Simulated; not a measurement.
**BiOCl (P4/nmm): a sound gap and some common mistakes**

Aim: a reference run on BiOCl (P4/nmm), then inputs with one mistake each.

Main program and level: unnamed code; DFT, LDA, plane waves, PAW.

**1. The structure**

It takes space group P4/nmm (No. 129, tetragonal). The conventional cell has a = 3.886 Å, b = 3.886 Å, c = 7.349 Å, α = 90.00°, β = 90.00°, γ = 90.00°. Nearest to Bi lie 4 O at 2.31 Å and 4 Cl at 3.06 Å. Nearest to Cl lie 4 Bi at 3.06 Å. O has 4 Bi at 2.31 Å nearest. Farther neighbours and most contacts between anions are not listed.

The cell and positions come from the Crystallography Open Database and are kept as given unless a step says otherwise. Spin-orbit coupling is left out unless a step names it. The default PAW set here is soft_2. Its files were made with PBE.

**2. The sound run: LDA bands**

Levels along a band path, at the cheap level, show where the edges lie and whether the meshes to come will hold them.

File input.yaml:

```yaml
crystal:
  lattice:
    - [3.88551, 0.0, 0.0]
    - [0.0, 3.88551, 0.0]
    - [0.0, 0.0, 7.3489]
  atoms:
    - { symbol: Bi, position: [0.5, 0.0, 0.32904] }
    - { symbol: Bi, position: [0.0, 0.5, 0.67096] }
    - { symbol: Cl, position: [0.0, 0.5, 0.1472] }
    - { symbol: Cl, position: [0.5, 0.0, 0.8528] }
    - { symbol: O, position: [0.0, 0.0, 0.5] }
    - { symbol: O, position: [0.5, 0.5, 0.5] }
kpoints:
  mp_grid: { grid: [6, 6, 4] }
  band_path:
    path:
      - [[0.0, 0.0, 0.0], [0.0, 0.5, 0.0], [0.5, 0.5, 0.0], [0.0, 0.0, 0.0], [0.0, 0.0, 0.5], [0.0, 0.5, 0.5], [0.5, 0.5, 0.5], [0.0, 0.0, 0.5]]
      - [[0.0, 0.5, 0.0], [0.0, 0.5, 0.5]]
      - [[0.5, 0.5, 0.0], [0.5, 0.5, 0.5]]
    npoints: 10
hamiltonian:
  xc: lda
scf:
  occupations: { method: fermi_dirac, width: 0.02 }
  n_extra_bands: 6
output:
  eigenvalues: true
  write_density: true
  write_potential: true
  elf: true
  volumetric_format: npy
```

Command:

```sh
> dft run input.yaml --threads 3 --pin off --max-ram 92160MiB --backend cuda --events-out ev --progress --plain --runs-dir out --devices 1 --max-vram 13GiB
```

Numbers of over 12 decimals in the logs are rounded to 6 here.

The program printed:

```text
scf.n_extra_bands = 6 over 28 filled bands (N_el = 56.0): the run solves 34 bands
GPUs: using 1 of 1 available (devices: 1).
Engine: dft, x86_64-unknown-linux-gnu
Pseudopotentials: kind: paw
Pseudopotential: Bi, paw, valence charge 15, recommended cutoff 420 eV (normal), Bi.paw
Pseudopotential: Cl, paw, valence charge 7, recommended cutoff 420 eV (normal), Cl.paw
Pseudopotential: O, paw, valence charge 6, recommended cutoff 420 eV (normal), O.paw
Functional definition: SPW92
  exchange = slater_x
  correlation = pw_c
device memory: the entry about to start is reckoned to put 1.6 GiB on a device that reports 53.8 GiB free (of which the cap on the GPU budget leaves the run 13.0 GiB)
GPU FFT provider: cuFFT
GPU libraries: cuBLAS 13.8.2, cuFFT 12.4.0, cuSOLVER 12.3.4
Crystal: 6 atoms, lattice volume = 110.948 Å³
Basis set: ecut = 420 eV, 2177 PW (Γ)
Bands: 34, of which v1, the nominal top of the filled ones, is band 28 counted from 1 (27 counted from 0)
Symmetry: 16 space group operations
Space group: P4/nmm (ITA 129), of the structure as read, at distance tolerance 4.8e-5 Å
k-points: 30 of 144
Non-local potential: Bi, projectors of the file, l = 0: 2, l = 1: 2, l = 2: 2, l = 3: 2
Non-local potential: Cl, projectors of the file, l = 0: 2, l = 1: 2, l = 2: 2
Non-local potential: O, projectors of the file, l = 0: 2, l = 1: 2, l = 2: 1
PAW form: soft (Blöchl's): semilocal exchange-correlation on the pseudo side does not see the compensation charge
PAW frozen core: Bi, regenerated for the run's functional, and the local potential with it (the file was generated under x = pbe(κ = 0.804, μ = 0.219515), c = pbe(β = 0.066725))
PAW frozen core: Cl, regenerated for the run's functional, and the local potential with it (the file was generated under x = pbe(κ = 0.804, μ = 0.219515), c = pbe(β = 0.066725))
PAW frozen core: O, regenerated for the run's functional, and the local potential with it (the file was generated under x = pbe(κ = 0.804, μ = 0.219515), c = pbe(β = 0.066725))
PAW one-centre angular grid: Bi, 590 points (default); XC on 64 Gauss nodes
PAW one-centre angular grid: Cl, 110 points (default); XC on 64 Gauss nodes
PAW one-centre angular grid: O, 110 points (default); XC on 64 Gauss nodes
Initial density: superposition of atomic densities (neutral atoms: chi_scale 0, normalization atom), corrected by the library's trained network
Initial wavefunctions: pseudopotential atomic-orbital guess
GPU buffer pool allocated for 36450 grid points (all kernels)
GPU transforms: local potential and band sums: pruned to the plane-wave sphere, on 25×25×50
Functional: x = slater, c = lda
SCF iter   1: F=—  HF=-27373.210801 eV  |F-HF|=—  |Δ(HF+E_count)|=         —  Δρ=1.25e-2  dr2=1.74e-1  ethr=1.77e-3  ⟨swp⟩=7.9  Hψ=4532  notcnv=0
preconditioner: auto → Resta (q_TF=auto, 2.434 Å⁻¹)  ε∞=3.6  [insulator: Δε(μ)=2.407 eV  Ē_g=16.506 eV  σ=0.020 eV  W_gap=1.00  n_scr=28 (ndim 8)  ℏωp=26.4 eV  f_vac=0.006  D(μ)=0.00/eV (n_scr^D=0)  ε∞_Penn≈3.6]
SCF iter   2: F=—  HF=-27373.175288 eV  |F-HF|=—  |Δ(HF+E_count)|=   3.55e-2  Δρ=5.29e-3  dr2=3.48e-2  ethr=3.11e-4  ⟨swp⟩=2.0  Hψ=1369  notcnv=0  defer=59
SCF iter   3: F=—  HF=-27373.166387 eV  |F-HF|=—  |Δ(HF+E_count)|=   8.90e-3  Δρ=9.52e-4  dr2=9.85e-4  ethr=6.21e-5  ⟨swp⟩=2.0  Hψ=1440  notcnv=0  defer=60
SCF iter   4: F=—  HF=-27373.166119 eV  |F-HF|=—  |Δ(HF+E_count)|=   2.68e-4  Δρ=1.34e-4  dr2=1.79e-5  ethr=1.76e-6  ⟨swp⟩=2.1  Hψ=1447  notcnv=0  defer=60
SCF iter   5: F=—  HF=-27373.166114 eV  |F-HF|=—  |Δ(HF+E_count)|=   5.03e-6  Δρ=3.88e-5  dr2=1.76e-6  ethr=3.19e-8  ⟨swp⟩=2.3  Hψ=1809  notcnv=0  defer=60
SCF iter   6: F=-27373.166113 eV  HF=-27373.166113 eV  |F-HF|=5.50e-8  |Δ(HF+E_count)|=   4.12e-7  Δρ=8.64e-6  dr2=9.81e-8  ethr=1.79e-10  ⟨swp⟩=6.7  Hψ=4509  notcnv=0
SCF 1 converged in 6 iterations: F = -27373.166113 eV  dr2 = 9.81e-8
[...]
device memory: the entry about to start is reckoned to put 1.5 GiB on a device that reports 53.9 GiB free (of which the cap on the GPU budget leaves the run 13.0 GiB)
NSCF: frozen V_eff on 93 k-points
SCF converged after 6 iterations
Free energy (F): -27373.166113 eV
Harris-Foulkes:  -27373.166113 eV  (|F-HF|=5.50e-8)
Internal energy: -27373.166113 eV  (E = F + TS)
E sigma→0 (E₀):  -27373.166113 eV
Fermi energy:    8.839036 eV
--- Per-component energies (eV) ---
  E_band       = -210.423520
  E_kinetic    = 1273.312991
  E_local      = -4735.474461  (includes V_loc(G=0)·N_el)
  E_nonlocal   = 1296.606711
  E_hartree    = 1662.567121
  E_xc         = -660.009294
  E_vxc        = -721.136934  (∫ρ·V_xc dr)
  E_paw        = -22249.845185  (= ΣΔE_a)
  E_vpaw       = -648.857848  (= ΣTr[D̂ρ^β])
  E_aug_tail   = 0.004216  (compensation charges beyond the density's cutoff)
  E_ewald      = -3960.893269
  E_core_change = 0.565057  (= ΣΔE_core)
  E_smearing   = -0.000000  (= −TS)
  E_closure    = 0.000000  (closes the sum)
  Σ components = -27373.166113   (vs F -27373.166113, Δ=0.00e0)
--- Band table (eV; the first three rows and the last of 30) ---
  k-point 0: bands = [... 24 lower, 6.5527, 6.5527, 6.6128, 6.8030, 10.5923, 11.2712, 12.8211, 12.8211, ... 2 higher]
  k-point 1: bands = [... 24 lower, 6.7097, 6.7097, 6.8604, 7.0544, 10.3286, 10.8718, 12.8260, 12.8260, ... 2 higher]
  k-point 2: bands = [... 24 lower, 6.8404, 6.8404, 7.1939, 7.2385, 10.0911, 10.4315, 12.8318, 12.8318, ... 2 higher]
  k-point 29: bands = [... 24 lower, 6.2063, 6.2063, 6.9248, 6.9248, 12.0288, 12.0288, 13.5503, 13.5503, ... 2 higher]
```

The job ended after 5.5 s (1 × NVIDIA H100 80GB HBM3 (shared by 6 runs) with 3 threads of AMD EPYC 7R13 (Zen 3), shared host; peak memory 0.96 GiB).

This step gave:

| Quantity | Value |
| --- | --- |
| filled bands | 28 |
| gap | 2.492 eV |
| valence top at | k = (0.000, 0.400, 0.500) |
| conduction bottom at | Z |
| least direct gap | 2.853 eV |

The gap is indirect, with the least direct gap 0.36 eV higher.

**3. Faulty input 1**

input.yaml, the sections that differ from step 2:

```yaml
kpoints:
  mp_grid: { grid: [6, 6, 4] }
  band_path:
    path:
      - [0.0, 0.0, 0.0]
      - [0.0, 0.5, 0.0]
      - [0.5, 0.5, 0.0]
      - [0.0, 0.0, 0.5]
      - [0.0, 0.5, 0.5]
      - [0.5, 0.5, 0.5]
      - [0.0, 0.4, 0.5]
    npoints: 1
scf:
  occupations: { method: fermi_dirac, width: 0.02 }
  n_extra_bands: 6
  max_iter: 60
output:
  eigenvalues: true
basis:
  ecutwfc: 100
# crystal, hamiltonian: as in step 2
```

The program printed:

```text
Warning: basis.ecutwfc = 100 eV is below the records' recommended 420 eV, and the density's cutoff is lower with it unless basis.ecutrho_ratio is high enough to keep the records' density cutoff: compare with a run at a higher cutoff
[...]
GPUs: using 1 of 1 available (devices: 1).
[...]
GPU FFT provider: cuFFT
GPU libraries: cuBLAS 13.8.2, cuFFT 12.4.0, cuSOLVER 12.3.4
Crystal: 6 atoms, lattice volume = 110.948 Å³
Basis set: ecut = 100 eV, 247 PW (Γ)
Bands: 34, of which v1, the nominal top of the filled ones, is band 28 counted from 1 (27 counted from 0)
Symmetry: 16 space group operations
[...]
k-points: 30 of 144
[...]
GPU buffer pool allocated for 5400 grid points (all kernels)
[...]
SCF iter   1: F=—  HF=-26793.183269 eV  |F-HF|=—  |Δ(HF+E_count)|=         —  Δρ=7.71e-1  dr2=5.98e2  ethr=1.77e-3  ⟨swp⟩=7.1  Hψ=4574  notcnv=0
[...]
SCF iter  12: F=-26530.122966 eV  HF=-26530.122966 eV  |F-HF|=4.57e-8  |Δ(HF+E_count)|=   2.07e-7  Δρ=7.42e-6  dr2=8.06e-8  ethr=1.79e-10  ⟨swp⟩=1.1  Hψ=3210  notcnv=0
SCF 1 converged in 12 iterations: F = -26530.122966 eV  dr2 = 8.06e-8
[...]
NSCF: frozen V_eff on 7 k-points
SCF converged after 12 iterations
Free energy (F): -26530.122966 eV
[...]
Internal energy: -26530.114638 eV  (E = F + TS)
E sigma→0 (E₀):  -26530.118802 eV
Entropy (-TS):   -0.008328 eV (-1.388 meV/atom)
Fermi energy:    9.680210 eV
[...]
--- Band table (eV; the first three rows and the last of 30) ---
  k-point 0: bands = [... 24 lower, 8.0319, 8.2699, 8.2699, 9.7207, 10.1434, 10.6503, 12.4738, 12.4738, ... 2 higher]
  k-point 1: bands = [... 24 lower, 8.0103, 9.3400, 9.6625, 10.1183, 10.6129, 10.6129, 12.5886, 12.5886, ... 2 higher]
  k-point 2: bands = [... 24 lower, 8.5567, 8.7968, 9.1487, 9.2131, 11.1597, 11.1597, 11.8476, 11.8476, ... 2 higher]
  k-point 29: bands = [... 24 lower, 8.0872, 8.0872, 8.2554, 8.2554, 11.3288, 11.3288, 11.7292, 11.7292, ... 2 higher]
```

It took 8 s on 1 × NVIDIA H100 80GB HBM3 (shared by 6 runs) with 3 threads; peak memory 0.89 GiB; 5.5 s of CPU time.

It printed:

* Fermi energy: 9.680 eV
* gap: -0.8863 eV
* least direct gap: 8.86e-4 eV

Question: What is wrong here?

The run ended normally, though the input holds a fault or crude settings.

The fault: cutoff far too low. The basis can't hold the pseudo-orbitals, so levels and energy are far off. The gap by band count reads -0.89 eV (the bands overlap) against 2.49 eV.

**4. Faulty input 2**

File input.yaml:

```yaml
crystal:
  lattice:
    - [7.3425496588, 0.0, 0.0]
    - [0.0, 7.3425496588, 0.0]
    - [0.0, 0.0, 13.8874081363]
  atoms:
    - { symbol: Bi, position: [0.5, 0.0, 0.32904] }
    - { symbol: Bi, position: [0.0, 0.5, 0.67096] }
    - { symbol: Cl, position: [0.0, 0.5, 0.1472] }
    - { symbol: Cl, position: [0.5, 0.0, 0.8528] }
    - { symbol: O, position: [0.0, 0.0, 0.5] }
    - { symbol: O, position: [0.5, 0.5, 0.5] }
kpoints:
  mp_grid: { grid: [2, 2, 2] }
hamiltonian:
  xc: lda
scf:
  occupations: { method: fermi_dirac, width: 0.1 }
  n_extra_bands: 6
  max_iter: 50
output:
  eigenvalues: true
```

The program printed:

```text
[...]
GPUs: using 1 of 1 available (devices: 1).
[...]
GPU FFT provider: cuFFT
GPU libraries: cuBLAS 13.8.2, cuFFT 12.4.0, cuSOLVER 12.3.4
Crystal: 6 atoms, lattice volume = 748.712 Å³
Basis set: ecut = 420 eV, 14639 PW (Γ)
Bands: 34, of which v1, the nominal top of the filled ones, is band 28 counted from 1 (27 counted from 0)
Symmetry: 16 space group operations
[...]
k-points: 6 of 8
[...]
GPU buffer pool allocated for 240000 grid points (all kernels)
[...]
SCF iter   1: F=—  HF=-27353.136605 eV  |F-HF|=—  |Δ(HF+E_count)|=         —  Δρ=4.49e-2  dr2=4.80e1  ethr=1.77e-3  ⟨swp⟩=6.7  Hψ=767  notcnv=0
[...]
SCF iter  22: F=-27346.632954 eV  HF=-27346.632954 eV  |F-HF|=2.93e-8  |Δ(HF+E_count)|=   8.32e-9  Δρ=1.46e-6  dr2=4.28e-8  ethr=1.79e-10  ⟨swp⟩=2.0  Hψ=478  notcnv=0
SCF 1 converged in 22 iterations: F = -27346.632954 eV  dr2 = 4.28e-8
[...]
SCF converged after 22 iterations
Free energy (F): -27346.632954 eV
[...]
Internal energy: -27345.421548 eV  (E = F + TS)
E sigma→0 (E₀):  -27346.027251 eV
Entropy (-TS):   -1.211407 eV (-201.901 meV/atom)
Fermi energy:    -4.542776 eV
[...]
--- Band table (eV; the first three rows and the last of 6) ---
  k-point 0: bands = [... 24 lower, -4.7502, -4.7427, -4.7427, -4.7003, -4.5253, -4.4259, -4.3673, -4.3673, ... 2 higher]
  k-point 1: bands = [... 24 lower, -4.7484, -4.7468, -4.7468, -4.7003, -4.5225, -4.4307, -4.3670, -4.3670, ... 2 higher]
  k-point 2: bands = [... 24 lower, -4.7571, -4.7571, -4.7406, -4.7406, -4.4056, -4.4056, -4.3673, -4.3673, ... 2 higher]
  k-point 5: bands = [... 24 lower, -4.7519, -4.7519, -4.6754, -4.6754, -4.5090, -4.5090, -4.3342, -4.3342, ... 2 higher]
```

Run time: 7.8 s. Hardware: 1 × NVIDIA H100 80GB HBM3 (shared by 6 runs) with 3 threads; peak memory 0.98 GiB; 8.5 s of CPU time.

It printed:

* Fermi energy: -4.543 eV
* gap: 0.1500 eV
* least direct gap: 0.1665 eV

Question: What is the fault?

The run ended normally, though the input holds a fault or crude settings.

The fault: lattice typed in bohr. The numbers were read as ångström, so the cell is 1.89 times too long in every direction and the atoms are nearly free. The gap by band count reads 0.15 eV against 2.49 eV.

**5. Faulty input 3**

File input.yaml:

```yaml
crystal:
  lattice:
    - [3.88551, 0.0, 0.0]
    - [0.0, 3.88551, 0.0]
    - [0.0, 0.0, 7.3489]
  atoms:
    - { symbol: Bi, position: [0.5, 0.0, 0.32904] }
    - { symbol: Bi, position: [0.0, 0.5, 0.67096] }
    - { symbol: Cl, position: [0.0, 0.5, 0.1472] }
    - { symbol: Cl, position: [0.5, 0.0, 0.8528] }
    - { symbol: O, position: [0.0, 0.0, 0.5] }
    - { symbol: O, position: [0.5, 0.5, 0.5] }
kpoints:
  mp_grid: { grid: [6, 6, 4] }
  band_path:
    path:
      - [0.0, 0.0, 0.0]
      - [0.0, 0.5, 0.0]
      - [0.5, 0.5, 0.0]
      - [0.0, 0.0, 0.5]
      - [0.0, 0.5, 0.5]
      - [0.5, 0.5, 0.5]
      - [0.0, 0.4, 0.5]
    npoints: 1
hamiltonian:
  xc: lda
scf:
  occupations: { method: fermi_dirac, width: 0.05 }
  n_extra_bands: 6
  max_iter: 60
output:
  eigenvalues: true
total_charge: 2
```

The program printed:

```text
[...]
GPUs: using 1 of 1 available (devices: 1).
[...]
GPU FFT provider: cuFFT
GPU libraries: cuBLAS 13.8.2, cuFFT 12.4.0, cuSOLVER 12.3.4
Crystal: 6 atoms, lattice volume = 110.948 Å³
Basis set: ecut = 420 eV, 2177 PW (Γ)
Bands: 33, of which v1, the nominal top of the filled ones, is band 27 counted from 1 (26 counted from 0)
Symmetry: 16 space group operations
[...]
k-points: 30 of 144
[...]
GPU buffer pool allocated for 36450 grid points (all kernels)
[...]
SCF iter   1: F=—  HF=-27394.618686 eV  |F-HF|=—  |Δ(HF+E_count)|=         —  Δρ=1.06e-1  dr2=4.02e1  ethr=1.77e-3  ⟨swp⟩=7.0  Hψ=4354  notcnv=0
[...]
SCF iter  11: F=-27387.493800 eV  HF=-27387.493800 eV  |F-HF|=1.04e-8  |Δ(HF+E_count)|=   3.74e-8  Δρ=3.11e-6  dr2=1.88e-8  ethr=1.85e-10  ⟨swp⟩=9.0  Hψ=3530  notcnv=0
SCF 1 converged in 11 iterations: F = -27387.493800 eV  dr2 = 1.88e-8
[...]
SCF converged after 11 iterations
Free energy (F): -27387.493800 eV
[...]
Internal energy: -27387.420765 eV  (E = F + TS)
E sigma→0 (E₀):  -27387.457283 eV
Entropy (-TS):   -0.073035 eV (-12.173 meV/atom)
Fermi energy:    6.853227 eV
[...]
--- Band table (eV; the first three rows and the last of 30) ---
  k-point 0: bands = [... 23 lower, 5.8366, 6.1892, 6.1892, 6.3603, 6.5814, 10.7141, 11.3682, 12.8468, ... 2 higher]
  k-point 1: bands = [... 23 lower, 5.9201, 6.3348, 6.3348, 6.5775, 6.7848, 10.4830, 11.0186, 12.8630, ... 2 higher]
  k-point 2: bands = [... 23 lower, 5.9348, 6.4497, 6.4497, 6.8546, 6.9308, 10.2763, 10.6468, 12.8808, ... 2 higher]
  k-point 29: bands = [... 23 lower, 5.4938, 5.9722, 5.9722, 6.5118, 6.5118, 11.9513, 11.9513, 13.5410, ... 2 higher]
```

It took 7.7 s on 1 × NVIDIA H100 80GB HBM3 (shared by 6 runs) with 3 threads; peak memory 0.94 GiB.

It printed:

* Fermi energy: 6.853 eV
* gap: -0.8255 eV
* least direct gap: 0 eV

Q: What is wrong here?

The run ended normally, though the input holds a fault or crude settings.

The fault: a charged cell. The added or removed charge fills or empties states, and the cell is no longer the neutral crystal; it is another system. The gap by band count reads -0.83 eV (the bands overlap) against 2.49 eV.

**6. Faulty input 4**

input.yaml: that of step 5 with these lines changed.

```diff
@@ -27,7 +27,6 @@
 scf:
-  occupations: { method: fermi_dirac, width: 0.05 }
+  occupations: { method: fixed }
   n_extra_bands: 6
-  max_iter: 60
+  max_iter: 2
 output:
   eigenvalues: true
-total_charge: 2
```

The program printed:

```text
scf.n_extra_bands = 6 over 28 filled bands (N_el = 56.0): the run solves 34 bands
GPUs: using 1 of 1 available (devices: 1).
Engine: dft, x86_64-unknown-linux-gnu
Pseudopotentials: kind: paw
Pseudopotential: Bi, paw, valence charge 15, recommended cutoff 420 eV (normal), Bi.paw
Pseudopotential: Cl, paw, valence charge 7, recommended cutoff 420 eV (normal), Cl.paw
Pseudopotential: O, paw, valence charge 6, recommended cutoff 420 eV (normal), O.paw
Functional definition: SPW92
  exchange = slater_x
  correlation = pw_c
device memory: the entry about to start is reckoned to put 1.6 GiB on a device that reports 54.8 GiB free (of which the cap on the GPU budget leaves the run 13.0 GiB)
GPU FFT provider: cuFFT
GPU libraries: cuBLAS 13.8.2, cuFFT 12.4.0, cuSOLVER 12.3.4
Crystal: 6 atoms, lattice volume = 110.948 Å³
Basis set: ecut = 420 eV, 2177 PW (Γ)
Bands: 34, of which v1, the nominal top of the filled ones, is band 28 counted from 1 (27 counted from 0)
Symmetry: 16 space group operations
Space group: P4/nmm (ITA 129), of the structure as read, at distance tolerance 4.8e-5 Å
k-points: 30 of 144
Non-local potential: Bi, projectors of the file, l = 0: 2, l = 1: 2, l = 2: 2, l = 3: 2
Non-local potential: Cl, projectors of the file, l = 0: 2, l = 1: 2, l = 2: 2
Non-local potential: O, projectors of the file, l = 0: 2, l = 1: 2, l = 2: 1
PAW form: soft (Blöchl's): semilocal exchange-correlation on the pseudo side does not see the compensation charge
PAW frozen core: Bi, regenerated for the run's functional, and the local potential with it (the file was generated under x = pbe(κ = 0.804, μ = 0.219515), c = pbe(β = 0.066725))
PAW frozen core: Cl, regenerated for the run's functional, and the local potential with it (the file was generated under x = pbe(κ = 0.804, μ = 0.219515), c = pbe(β = 0.066725))
PAW frozen core: O, regenerated for the run's functional, and the local potential with it (the file was generated under x = pbe(κ = 0.804, μ = 0.219515), c = pbe(β = 0.066725))
PAW one-centre angular grid: Bi, 590 points (default); XC on 64 Gauss nodes
PAW one-centre angular grid: Cl, 110 points (default); XC on 64 Gauss nodes
PAW one-centre angular grid: O, 110 points (default); XC on 64 Gauss nodes
Initial density: superposition of atomic densities (neutral atoms: chi_scale 0, normalization atom), corrected by the library's trained network
Initial wavefunctions: pseudopotential atomic-orbital guess
GPU buffer pool allocated for 36450 grid points (all kernels)
GPU transforms: local potential and band sums: pruned to the plane-wave sphere, on 25×25×50
Functional: x = slater, c = lda
SCF iter   1: F=—  HF=-27373.212273 eV  |F-HF|=—  |Δ(HF+E_count)|=         —  Δρ=1.25e-2  dr2=1.72e-1  ethr=1.77e-3  ⟨swp⟩=8.1  Hψ=11354  notcnv=0
preconditioner: auto → Resta (q_TF=auto, 2.434 Å⁻¹)  ε∞=3.6  [insulator: Δε(μ)=2.407 eV  Ē_g=16.506 eV  n_scr=28 (ndim 8)  ℏωp=26.4 eV  f_vac=0.006  ε∞_Penn≈3.6]
SCF iter   2: F=—  HF=-27373.173592 eV  |F-HF|=—  |Δ(HF+E_count)|=   3.87e-2  Δρ=5.56e-3  dr2=3.43e-2  ethr=3.07e-4  ⟨swp⟩=5.8  Hψ=7110  notcnv=0
Error: did not converge after 2 iterations: dr2 = 3.43e-2 (threshold 1.00e-7), under the density mixer `msr1`, which `scf.mixing.algorithm: auto` chose by the deck's other keys (type `scf.mixing.algorithm: msr1` to keep it); at k-index 2, counted from 0 in this SCF's own list of k-points, the highest band that the last eigensolve's fill by count filled, 7.304690 eV, and the lowest that it left empty, 10.074459 eV, la [...]
```

Elapsed: 3.2 s, on 1 × NVIDIA H100 80GB HBM3 (shared by 6 runs) with 3 threads; peak memory 0.87 GiB.

Question: What is the fault?

No converged result was reached; the numbers in the log don't describe the system.

The program's message: “Error: did not converge after 2 iterations: dr2 = 3.43e-2 (threshold 1.00e-7), under the density mixer `msr1`, which `scf.mixing.algorithm: auto` chose by the deck's other keys (type `scf.mixing.algor …”

The fault: too few SCF iterations. The loop ends before the density is self-consistent.

**7. What came out**

| Property | Result |
| --- | --- |
| sound run | gap 2.49 eV |
| cutoff far too low | converged, gap -0.89 eV |
| lattice typed in bohr | converged, gap 0.15 eV |
| a charged cell | converged, gap -0.83 eV |
| too few SCF iterations | not converged |

In words: 3 of the 4 faulty inputs ran to the end and printed a gap: a normal exit is no proof of a sound input, and warnings, forces and pressure in the log are worth a look.

[Paths, hosts, dates, memory and timing lines, banners, echoed tables and standing remarks are left out of the program output.]

[Logs are printed without paths, hosts, clocks, repeated set-up lines and the standing remarks that a program may print on its own settings, such as how far it seeks lower states.]

[Runs of the session that timed out or met a known fault of the program may be left out.]

[Cells called generated may have been cut or substituted from an entry of the Crystallography Open Database or the Materials Project.]

[Hosts, paths, dates, database ids (printed as entryN), source tags and the programs' standing remarks are cut or masked in the printed files.]
